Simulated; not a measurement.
# Charge state −3 of N_i (7-fold void) in Be3N2 (P6_3/mmc), part 2 of 2

Wanted: the geometry of N_i (7-fold void) at charge −3 in Be3N2 (P6_3/mmc), and the states that it brings. We take a cell of 120 host atoms with 1 N put in.

Plane-wave PAW DFT, PBEsol; relaxation and single points of a defect supercell at fixed charge in a uniform background.

So far: The starting structure; Relaxing the atoms, PBEsol.

**2. Relaxing the atoms, PBEsol (continued)**

Level of this step: plane-wave PAW DFT, PBEsol; relaxation of all atoms of a defect supercell at fixed charge in a uniform background.

The steps of the relaxation:

```csv
step,energy less that of the first step (eV),largest force component (eV/Å)
1,0.0000,7.1864
2,-5.8459,5.4925
3,-9.6278,3.0053
4,-11.2144,0.8209
5,-11.8039,0.5570
6,-12.1699,0.3648
7,-12.4712,0.3755
8,-12.6334,0.2506
9,-12.6810,0.0282
10,-12.6810,0.0282
11,-12.6824,0.0066
```

The atoms that moved most (Å, from the sites as typed, ahead of the random displacement):

```csv
atom,dx,dy,dz,length
N110,0.001,0.646,-0.704,0.956
Be97,-0.001,0.694,-0.021,0.695
Be33,-0.001,0.632,0.016,0.632
N121,-0.001,0.607,-0.108,0.616
Be106,-0.034,0.017,0.367,0.369
Be48,0.034,0.017,0.366,0.368
Be104,0.000,-0.223,-0.238,0.326
Be92,0.134,-0.235,0.134,0.302
```

The largest force component ends at 0.0066 eV/Å, within the tolerance of 0.02 eV/Å. The energy fell by 12.68 eV, counted from the randomly displaced start.

Neighbours of N121 at the end:

```csv
atom,distance (Å)
Be97,1.551
Be92,1.559
Be91,1.559
Be33,1.613
Be104,1.636
N110,2.232
N115,2.380
N116,2.380
N51,2.424
N109,2.424
```

**3. Single point on the relaxed structure**

The relaxed structure is kept and the sampling changed to a 2×2×2 shifted mesh. This run also reports how far each state near the gap is spread.

The sampling is now a 2×2×2 shifted mesh.

qm3.point/input.yaml

```yaml
crystal:
  checkpoint: "../qm3.relax.run"
  host: checkpoint
total_charge: -3
basis:
  ecutwfc: 420
  xc_grid: 2
hamiltonian:
  xc: pbesol
kpoints:
  mp_grid: { grid: [2, 2, 2], shift: [0.5, 0.5, 0.5] }
scf:
  occupations: { method: fermi_dirac, width: 0.01 }
  max_iter: 60
output:
  forces: true
  eigenvalues: true
  charged_corrections:
    epsilon: [4.54, 4.54, 5.47]
    static_epsilon: [11.71, 11.71, 32.82]
    defect_position: [0.5, 0.666667, 0.09025]
  eigenstates: { localisation: true }
  populations: true
checkpoint:
  read: "../qm3.relax.run"
  write: "../qm3.point.run"
  compress: false
  write_wavefunctions: false
  write_every: 100000
```

On the command line:

```
$ dft run input.yaml --threads 4 --pin off --max-ram 7536MiB --backend cpu --events-out ev --progress --plain --runs-dir out
```

Numbers of over 12 decimals in the logs are rounded to 6 here.

The program printed:

```text
[...]
crystal.checkpoint: the structure is that of <dir>, a `relax` run, at its step 11: its result, under pbesol at a charge of -3 e; 121 atoms read, 0 with a starting moment; crystal.structure_sha256 for this input is
[...]
Crystal: 121 atoms, lattice volume = 812.349 Å³
Basis set: ecut = 420 eV, 15933 PW (Γ), exchange–correlation on 144×144×144 points (8 copies of the dense FFT grid, shifted against one another)
Bands: 317, of which v1, the nominal top of the filled ones, is band 196 counted from 1 (195 counted from 0)
Symmetry: 1 space group operations
[...]
k-points: 4 of 8 (time reversal used)
[...]
Stability of the state it starts from, as read at its close in the unpolarized treatment: not read negative (Ritz values of 1 − χ₀K, real part plus size of imaginary part, from 1.2 to 1.6, by its mixing steps under no symmetry)
[...]
iter 1 solved again at ethr=2.98e-7 eV; its pass at ethr=3.10e-3 eV (dr2=1.17e-3 eV) is discarded
[...]
SCF iter   6: F=-25149.964579 eV  HF=-25149.964579 eV  |F-HF|=1.05e-9  |Δ(HF+E_count)|=   3.44e-9  Δρ=3.35e-7  dr2=1.46e-9  ethr=3.76e-12  ⟨swp⟩=16.2  Hψ=6469  notcnv=0
SCF 1 converged in 6 iterations: F = -25149.964579 eV  dr2 = 1.46e-9
[...]
SCF converged after 6 iterations
Free energy (F): -25149.964579 eV
[...]
Internal energy: -25149.964579 eV  (E = F + TS)
E sigma→0 (E₀):  -25149.964579 eV
Fermi energy:    10.644545 eV
[...]
--- Forces (eV/Å), atoms counted from 1 ---
  atom   1  Be    -0.00299381    -0.00780333    -0.00088801
  atom   2  Be     0.00393579    -0.00975328    -0.00385747
  [... 30 atoms left out ...]
  atom  33  Be     0.00033742     0.01925992     0.00545830
  [... 17 atoms left out ...]
  atom  51  N      0.01443287    -0.01545352    -0.02426835
  [... 5 atoms left out ...]
  atom  57  N      0.00020303    -0.00615243     0.00532336
  [... 33 atoms left out ...]
  atom  91  Be     0.01140389     0.00476809     0.00269080
  atom  92  Be    -0.00854301     0.00965547     0.00632433
  [... 4 atoms left out ...]
  atom  97  Be    -0.00076731     0.01489457    -0.00514250
  [... 6 atoms left out ...]
  atom 104  Be     0.00128927    -0.00917146    -0.01365826
  [... 4 atoms left out ...]
  atom 109  N     -0.02083985    -0.01320908    -0.02508447
  [... 5 atoms left out ...]
  atom 115  N     -0.00553743    -0.00747754     0.00675107
  [... 5 atoms left out ...]
  atom 121  N     -0.00007092     0.00975007     0.06081807
  max |Σ_I F_I| component: 3.65e-5 eV/Å
[...]
F Makov-Payne    = n/a  (the rows are of the electrons' constant alone; dft place-levels tells what screens the charge)
[...]
--- Band table (eV) ---
[...]
[... further k-points left out ...]
--- Löwdin populations: 121 sites ---
  site symbol       q [e]
     0     Be      0.5196
     1     Be      0.5195
  [... 30 atoms left out ...]
    32     Be      0.5005
  [... 17 atoms left out ...]
    50      N      6.8355
  [... 5 atoms left out ...]
    56      N      6.8437
  [... 33 atoms left out ...]
    90     Be      0.5036
    91     Be      0.5037
  [... 4 atoms left out ...]
    96     Be      0.4981
  [... 6 atoms left out ...]
   103     Be      0.4957
  [... 4 atoms left out ...]
   108      N      6.8356
  [... 5 atoms left out ...]
   114      N      6.8895
  [... 5 atoms left out ...]
   120      N      6.9680
  spilling = 0.049480 (of n_electrons = 392.000000)
```

It took 93 s on 4 threads of Arm Neoverse V2, shared host; peak memory 4.5 GiB; 6.1 min of CPU time.

Under PBEsol at a 2×2×2 shifted mesh the largest force component on this structure is 0.07 eV/Å.

States next to the filling edge at the first k-point, on the run's own zero (eigenstates.tsv). The participation number counts the atoms that a state is spread over, of 121; bands count from 0.

```csv
spin,band,energy (eV),occupation,participation,largest share on,share
both,190,7.561,2.00,40.0,N110,0.06
both,191,7.686,2.00,42.6,N87,0.06
both,192,7.867,2.00,38.0,N110,0.07
both,193,8.265,2.00,13.8,N121,0.19
both,194,8.330,2.00,10.7,N121,0.25
both,195,9.407,2.00,6.1,N110,0.31
both,196,12.271,0.00,82.2,Be72,0.02
both,197,12.365,0.00,91.9,Be15,0.02
both,198,12.554,0.00,82.7,Be17,0.02
both,199,12.760,0.00,84.5,Be97,0.03
both,200,12.946,0.00,82.6,Be43,0.03
```

Under PBEsol at the first k-point of a 2×2×2 shifted mesh, the highest filled state is spread over 6 of 121 atoms, and the lowest empty one, 2.86 eV above it, is spread over 82 of 121 atoms.

Löwdin populations of the atoms near the centre, and their excess over far atoms of the same element, which can also hold differences between inequivalent host sites (the log counts sites from 0):

```csv
atom,distance from the centre (Å),electrons,excess
N121,0.62,6.968,0.125
Be33,1.01,0.501,-0.021
Be92,1.66,0.504,-0.018
Be91,1.66,0.504,-0.018
Be97,1.80,0.498,-0.024
Be104,1.93,0.496,-0.026
N51,2.13,6.835,-0.008
N109,2.13,6.836,-0.007
```

From the caveats of place-levels on the PBEsol run of this state at a 2×2×2 shifted mesh, each cut to its opening words:

- charge −3: it parts from the run at its places by a charge that spreads by about 1.9 Å along one vector (1.5 Å or more is wide), by the spins about the atoms, where the [...]
- charge −3: the far atoms show a dipole or second moment of the defect's charge, for which the correction takes or leaves out 1.704 eV: further moments aren't read, and [...]
- charge −3: its displacements don't fall off away from the defect: farther atoms stand 0.03 Å off the host's places

**4. Summary of results**

```
charge                                                                 : −3
total moment                                                           : none, the run has no spin polarisation
energy gained in the first finished relaxation of this state as set up : 12.68 eV, from the start as set up
largest displacement from the places given at the start                : 0.96 Å
neighbours of N121                                                     : Be 1.55, Be 1.56, Be 1.56, Be 1.61, Be 1.64, N 2.23 Å
highest filled state at the first k-point                              : spread over 6 of 121 atoms
lowest empty state at the first k-point                                : 2.86 eV above it, spread over 82 of 121 atoms
```

At charge −3 the cell relaxes by 12.68 eV from its start (a figure that depends in part on that start) in its first finished relaxation; after the last one (PBEsol) atoms stand up to 0.96 Å from the places given at the start; at the first k-point the highest filled state is spread over 6 of 121 atoms and the lowest empty one lies 2.86 eV above it. place-levels (PBEsol) holds charge −3 at 0 μB (lowest) and 2 μB (1.75 eV over the lowest), and puts (−2/−3) at 2.32 eV (no change of the lowest state) above the valence top, with a gap of 3.25 eV. The energy fell by 12.682 eV from the randomly displaced start; against the sites as typed, N110 ends farthest off, by 0.96 Å. N121 ends 0.62 Å from where it was put, so the defect's name tells the start alone. Against a neutral run at the same places, place-levels reads the difference in charge as wide (1.93 Å where it is widest against the cell, wide from 1.47 Å); the carrier so read can be that of either run. Limits: PBEsol makes the gap too small and tends to spread out bound carriers.

[Logs are printed without paths, hosts, clocks, repeated set-up lines and the standing remarks that a program may print on its own settings, such as how far it seeks lower states.]

[Hosts, paths, dates, database ids (printed as entryN), source tags and the programs' standing remarks are cut or masked in the printed files.]

[A defect's name tells the site on which it was built; relaxed atoms can leave that site.]

[For some hosts the program warned that the k-mesh of the response run may be too coarse for force constants and the static dielectric constant; such warnings are not shown here.]
